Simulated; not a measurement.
# AlN (F-43m): Fe_Al, q = −1, part 2 of 2

Wanted: the geometry of Fe_Al at charge −1 in AlN (F-43m), and the states that it brings. We take a cell of 54 host atoms with 1 Al taken out and 1 Fe put in.

Plane-wave PAW DFT, r2SCAN; relaxation and single points of a defect supercell at fixed charge in a uniform background.

So far: The starting structure; Geometry, r2SCAN.

**2. Geometry, r2SCAN (continued)**

Level of this step: plane-wave PAW DFT, r2SCAN; relaxation of all atoms of a defect supercell at fixed charge in a uniform background; PAW set soft_1.

Relaxation path:

```
step  energy less that of the first step (eV)  largest force component (eV/Å)
   1                                   0.0000                          2.1624
   2                                  -1.2398                          1.1745
   3                                  -1.6286                          1.3454
   4                                  -1.7927                          0.3612
   5                                  -1.8068                          0.1375
   6                                  -1.8095                          0.1007
   7                                  -1.8118                          0.0339
   8                                  -1.8120                          0.0090
```

The atoms that moved most (Å, from the sites as typed, ahead of the random displacement, the mean shift of all atoms taken out):

```
atom      dx      dy      dz  length
Fe35   0.097   0.097   0.097   0.168
 N36   0.094   0.094   0.094   0.162
 N34  -0.044  -0.044   0.010   0.063
 N30  -0.044   0.010  -0.044   0.063
 N18   0.010  -0.044  -0.044   0.063
 Al5  -0.025   0.009  -0.011   0.029
Al47   0.009  -0.025  -0.011   0.029
Al13  -0.025  -0.011   0.009   0.029
```

The largest force component ends at 0.0090 eV/Å, within the tolerance of 0.02 eV/Å. The energy fell by 1.81 eV, counted from the randomly displaced start.

Neighbours of Fe35 at the end:

```
atom  distance (Å)
 N36         1.886
 N30         2.013
 N18         2.013
 N34         2.014
Al31         2.973
Al23         2.973
Al53         2.973
Al25         3.071
Al13         3.071
Al47         3.071
 Al5         3.071
Al51         3.072
Al21         3.072
```

**3. Levels and charges at this geometry**

Defect states can disperse in a cell of this size, so the energy is taken again at a 2×2×2 shifted mesh, on the relaxed structure. This run also reports how far each state near the gap is spread.

The sampling is now a 2×2×2 shifted mesh.

File qm1.point/input.yaml:

```yaml
crystal:
  checkpoint: "../qm1.relax.run"
  host: checkpoint
total_charge: -1
basis:
  ecutwfc: 500
  xc_grid: 2
hamiltonian:
  xc: r2scan
  pseudopotentials: { kind: paw, paw: { folder: soft_1 } }
kpoints:
  mp_grid: { grid: [2, 2, 2], shift: [0.5, 0.5, 0.5] }
scf:
  occupations: { method: fermi_dirac, width: 0.01 }
  max_iter: 100
output:
  forces: true
  eigenvalues: true
  charged_corrections:
    epsilon: 4.64
    static_epsilon: 8.51
    defect_position: [0.333333, 0.666667, 0.666667]
  eigenstates: { localisation: true }
  populations: true
  band_densities: [{ bands: [v1, v1] }, { bands: [c1, c1] }]
  write_density: true
  write_potential: true
  volumetric_format: npy
  elf: true
checkpoint:
  read: "../qm1.relax.run"
  write: "../qm1.point.run"
  compress: false
  write_wavefunctions: false
  write_every: 100000
```

On the command line:

```
> dft run input.yaml --threads 4 --pin off --max-ram 7536MiB --backend cpu --events-out ev --progress --plain --runs-dir out
```

Numbers of over 12 decimals in the logs are rounded to 6 here.

Log:

```text
[...]
crystal.checkpoint: the structure is that of <dir>, a `relax` run, at its step 8: its result, under r2scan at a charge of -1 e; 54 atoms read, 0 with a starting moment; crystal.structure_sha256 for this input is
[...]
Crystal: 54 atoms, lattice volume = 563.102 Å³
Basis set: ecut = 500 eV, 14331 PW (Γ), exchange–correlation on 144×144×144 points (8 copies of the dense FFT grid, shifted against one another)
Bands: 169, of which v1, the nominal top of the filled ones, is band 115 counted from 1 (114 counted from 0)
Symmetry: 1 space group operations
[...]
k-points: 4 of 8 (time reversal used)
[...]
Stability of the state it starts from, as read at its close in the unpolarized treatment: not read negative (Ritz values of 1 − χ₀K, real part plus size of imaginary part, from 0.44 to 1.1, by its mixing steps under no symmetry)
[...]
SCF iter   1: F=—  HF=-28997.489502 eV  |F-HF|=—  |Δ(HF+E_count)|=         —  Δρ=4.20e-3  dr2=9.44e-2  dr2_τ=5.54e-3  ethr=3.09e-5  ⟨swp⟩=9.5  Hψ=4477  notcnv=0
eigensolver tolerance schedule calibrated: the retry pair's looser diagonalisation under-reported the residual by θ = 0.25 (0.12/decade); [...]
[...]
SCF iter   2: F=—  HF=-28997.483261 eV  |F-HF|=—  |Δ(HF+E_count)|=   6.24e-3  Δρ=4.36e-3  dr2=9.85e-2  dr2_τ=2.63e-3  ethr=2.69e-5  ⟨swp⟩=3.2  Hψ=1569  notcnv=0
[...]
SCF iter   9: F=-28997.473859 eV  HF=-28997.473859 eV  |F-HF|=6.58e-9  |Δ(HF+E_count)|=   1.71e-8  Δρ=1.57e-6  dr2=1.20e-8  dr2_τ=5.96e-10  ethr=2.85e-11  ⟨swp⟩=15.8  Hψ=5230  notcnv=0
SCF 1 converged in 9 iterations: F = -28997.473859 eV  dr2 = 1.20e-8
[...]
SCF converged after 9 iterations
Free energy (F): -28997.473859 eV
[...]
Internal energy: -28997.473859 eV  (E = F + TS)
E sigma→0 (E₀):  -28997.473859 eV
Entropy (-TS):   -0.000000 eV (-0.000 meV/atom)
Fermi energy:    10.144131 eV
[...]
--- Forces (eV/Å), atoms counted from 1 ---
  atom   1  Al     0.04755516     0.03902431     0.03813716
  atom   2  N     -0.04279655    -0.04121930    -0.04228169
  [... 2 atoms left out ...]
  atom   5  Al     0.06578734    -0.00161067    -0.02944326
  [... 7 atoms left out ...]
  atom  13  Al     0.06598229    -0.02996042    -0.00007918
  [... 4 atoms left out ...]
  atom  18  N     -0.00171239     0.03509879     0.03618116
  [... 2 atoms left out ...]
  atom  21  Al    -0.02967038     0.00137854     0.06466712
  [... 3 atoms left out ...]
  atom  25  Al    -0.03025306     0.06455199    -0.00036187
  [... 4 atoms left out ...]
  atom  30  N      0.03594492    -0.00189830     0.03603271
  [... 3 atoms left out ...]
  atom  34  N      0.03765332     0.03779472    -0.00521624
  atom  35  Fe    -0.08936814    -0.09026652    -0.08061159
  atom  36  N     -0.08026767    -0.07976761    -0.08232328
  [... 10 atoms left out ...]
  atom  47  Al    -0.00073735     0.06532166    -0.02866845
  [... 7 atoms left out ...]
  max |Σ_I F_I| component: 4.40e-2 eV/Å
--- Charged-cell corrections in eV (Makov–Payne, q = -1.000 e, ε = 4.640 of the electrons, 8.510 with the ions) ---
[...]
E_corr1          = +0.542727  (monopole, q²α_M/2εL)
  F Makov-Payne    = n/a  (the rows are of the electrons' constant alone; dft place-levels tells what screens the charge)
[...]
--- Band table (eV) ---
[...]
[... further k-points left out ...]
--- Löwdin populations: 54 sites ---
  site symbol       q [e]
     0     Al      1.9001
     1      N      6.0531
  [... 2 atoms left out ...]
     4     Al      1.9215
  [... 7 atoms left out ...]
    12     Al      1.9215
  [... 4 atoms left out ...]
    17      N      6.0152
  [... 2 atoms left out ...]
    20     Al      1.9215
  [... 3 atoms left out ...]
    24     Al      1.9215
  [... 4 atoms left out ...]
    29      N      6.0152
  [... 3 atoms left out ...]
    33      N      6.0152
    34     Fe     15.0323
    35      N      6.0732
  [... 10 atoms left out ...]
    46     Al      1.9215
  [... 7 atoms left out ...]
  spilling = 0.008065 (of n_electrons = 230.000000)
--- Band densities, each state counted as filled ---
  window                                       electrons  max residual (eV)  cut levels
  bands: [v1, v1]                               2.000000             1.3e-9           0
  bands: [c1, c1]                               2.000000             1.9e-4           1
```

Run time: 44 s. Hardware: 4 threads of Arm Neoverse V2, shared host; peak memory 2.6 GiB.

Reading the cycles: dr2 is the Hartree energy of the density residual (eV), the measure of convergence; HF is the Harris–Foulkes estimate of the energy, which meets the free energy F at convergence.

Under r2SCAN at a 2×2×2 shifted mesh the largest force component on this structure is 0.09 eV/Å.

States next to the filling edge at the first k-point, on the run's own zero (eigenstates.tsv). The participation number counts the atoms that a state is spread over, of 54; bands count from 0.

```
spin  band  energy (eV)  occupation  participation  largest share on  share
both   109        6.544        2.00           28.2               N34   0.09
both   110        6.715        2.00           30.8               N24   0.05
both   111        6.715        2.00           30.7               N32   0.05
both   112        9.111        2.00            1.5              Fe35   0.80
both   113        9.112        2.00            1.5              Fe35   0.80
both   114        9.955        2.00            2.4              Fe35   0.63
both   115       10.539        0.00            2.5              Fe35   0.63
both   116       10.540        0.00            2.5              Fe35   0.63
both   117       12.022        0.00           48.4              Al37   0.04
both   118       12.100        0.00           47.4              Fe35   0.03
both   119       12.100        0.00           47.4              Fe35   0.03
```

Under r2SCAN at the first k-point of a 2×2×2 shifted mesh, the highest filled state is spread over 2 of 54 atoms, and the lowest empty one, 0.58 eV above it, is spread over 2 of 54 atoms.

Löwdin populations of the atoms near the centre, and their excess over far atoms of the same element, which can also hold differences between inequivalent host sites (the log counts sites from 0):

```
atom  distance from the centre (Å)  electrons  excess
Fe35                          0.16     15.032       -
 N18                          1.95      6.015  -0.041
 N30                          1.95      6.015  -0.041
 N34                          1.96      6.015  -0.041
 N36                          2.04      6.073   0.017
Al13                          3.06      1.922   0.021
 Al5                          3.06      1.922   0.021
Al25                          3.06      1.922   0.021
```

Smooth density of the highest filled band in the ac plane at fractional y = 0.667, through the centre, with atoms of Al and Fe within 0.45 Å of it.

Ten steps, logarithmic in the rise over the least value, from '0' (0.0 Å⁻³) to '9' (2.1 Å⁻³), each cell a mean:
```
00000000000000000000000000
00000000000000000000000000
00000001100000000000000000
00000011111000000000000000
10000022001100000000000000
11000024331110000000000000
00000115886111000000000000
00000237998201100000000000
00000136887311100000000000
00000124544421100000000000
00000012220111000000000000
00000000110000000000000000
00000000000000000000000000
00000000000000000000000000
00000000000100000000000000
00000000000110000000000000
00000000000000000000000000
00000000000000000000000000
00000000000000000000000000
00000000000000000000000000
00000000000000000000000000
00000000000000000000000000
00000000000000000000000000
00000000000000000000000000
```
Columns run along a (9.3 Å), rows up along c (9.3 Å). Atoms in or near the plane, at fractional coordinates: Al at (0.00, 0.00), Al at (0.00, 0.33), Al at (0.00, 0.66), Al at (0.33, 0.00), Al at (0.33, 0.34), Fe at (0.34, 0.67), Al at (0.67, 0.00), Al at (0.66, 0.33), Al at (0.67, 0.67).

Smooth density of the lowest empty band in the ac plane at fractional y = 0.667, through the centre, with atoms of Al and Fe within 0.45 Å of it.

Ten steps, logarithmic in the rise over the least value, from '_' (0.0 Å⁻³) to '@' (1.7 Å⁻³), each cell a mean:
```
____________________________________________________
__________....______________________________________
________........______....__________________________
__________..::::::____......________________________
____....__..::====::__........______________________
____....____::++##++..____....______________________
______..____==##%%%%==::____________________________
____________--##@@@@%%++::..________________________
____________..--##@@%%**==::..______________________
________________--**++==--::....____________________
__________________..::....::....____________________
__________________________......____________________
____________________....____________________________
______________________....__________________________
____________________________________________________
____________________________________________________
____________________________________________________
____________________________________________________
____________________________________________________
____________________________________________________
____________________________________________________
____________________________________________________
____________________________________________________
____________________________________________________
```
Columns run along a (9.3 Å), rows up along c (9.3 Å). Atoms in or near the plane, at fractional coordinates: Al at (0.00, 0.00), Al at (0.00, 0.33), Al at (0.00, 0.66), Al at (0.33, 0.00), Al at (0.33, 0.34), Fe at (0.34, 0.67), Al at (0.67, 0.00), Al at (0.66, 0.33), Al at (0.67, 0.67).

Valence density in the ac plane at fractional y = 0.667, through the centre, with atoms of Al and Fe within 0.45 Å of it. It is the smooth field of the valence electrons, not physical close to the nuclei.

Ten steps, logarithmic in the rise over the least value, from '0' (0 e/Å³) to '9' (25 e/Å³), each cell a mean:
```
00000000000000000000000000
00000000001000000000000000
12110000112110000112100001
22221000112221000123210001
23332111112332100123331101
12332224432333210123332100
01232237885222210012332100
00111126997311110001121100
00000013788410000000000000
00000001345310000000000000
12110000112210000112100000
12221000112211000123210000
13332100123332100123321000
12333210013332100123332100
01233210012332210012332100
00112110001122110001121100
00001000000011100000000000
00000000000000000000000000
12110000112110000112100000
12221000122221000123210000
13332100123332100123321000
12333210013333110123332100
01233210012232210012332100
00111110000111110001111100
```
Columns run along a (9.3 Å), rows up along c (9.3 Å). Atoms in or near the plane, at fractional coordinates: Al at (0.00, 0.00), Al at (0.00, 0.33), Al at (0.00, 0.66), Al at (0.33, 0.00), Al at (0.33, 0.34), Fe at (0.34, 0.67), Al at (0.67, 0.00), Al at (0.66, 0.33), Al at (0.67, 0.67).

From the caveats of place-levels on the r2SCAN run of this state at a 2×2×2 shifted mesh, each cut to its opening words:

- charge −1: its alignment with the host at atomic sites is doubtful: the mean over the far sites moves by +0.1396 eV from their farther parts to their nearer, more than [...]

**4. Outcome**

| Property | Result |
| --- | --- |
| charge | −1 |
| total moment | none, the run has no spin polarisation |
| energy over the lowest state of this charge, uncorrected | 2.39 eV |
| energy gained in the first finished relaxation of this state as set up | 1.81 eV, from the randomly displaced start |
| largest displacement from the ideal sites | 0.17 Å |
| neighbours of Fe35 | N 1.89, N 2.01, N 2.01, N 2.01, Al 2.97, Al 2.97, Al 2.97 Å |
| correction by place-levels, image charge and alignment (r2SCAN) | 0.12 eV |
| move of Fe35 off its site | 0.17 Å |
| highest filled state at the first k-point | spread over 2 of 54 atoms |
| lowest empty state at the first k-point | 0.58 eV above it, spread over 2 of 54 atoms |

What this shows: At charge −1 the cell relaxes by 1.81 eV from its start (a figure that depends in part on that start) in its first finished relaxation; after the last one (r2SCAN) atoms stand up to 0.17 Å from the ideal sites; at the first k-point the highest filled state is spread over 2 of 54 atoms and the lowest empty one lies 0.58 eV above it. place-levels (r2SCAN) holds charge −1 at 4 μB (lowest), 2 μB (1.04 eV over the lowest) and 0 μB (2.40 eV over the lowest), and puts (0/−1) at 3.32 eV above the valence top, with a gap of 3.92 eV. Another run of this charge, with another spin or start, lies 2.39 eV lower under r2SCAN at a 2×2×2 shifted mesh, so this is not the ground state. The energy fell by 1.812 eV from the randomly displaced start; against the sites as typed, Fe35 ends farthest off, by 0.17 Å, once the mean shift is taken out. What this leaves open: r2SCAN makes the gap too small and tends to spread out bound carriers.

[Logs are printed without paths, hosts, clocks, repeated set-up lines and the standing remarks that a program may print on its own settings, such as how far it seeks lower states.]

[Hosts, paths, dates, database ids (printed as entryN), source tags and the programs' standing remarks are cut or masked in the printed files.]

[A defect's name tells the site on which it was built; relaxed atoms can leave that site.]

[For some hosts the program warned that the k-mesh of the response run may be too coarse for force constants and the static dielectric constant; such warnings are not shown here.]
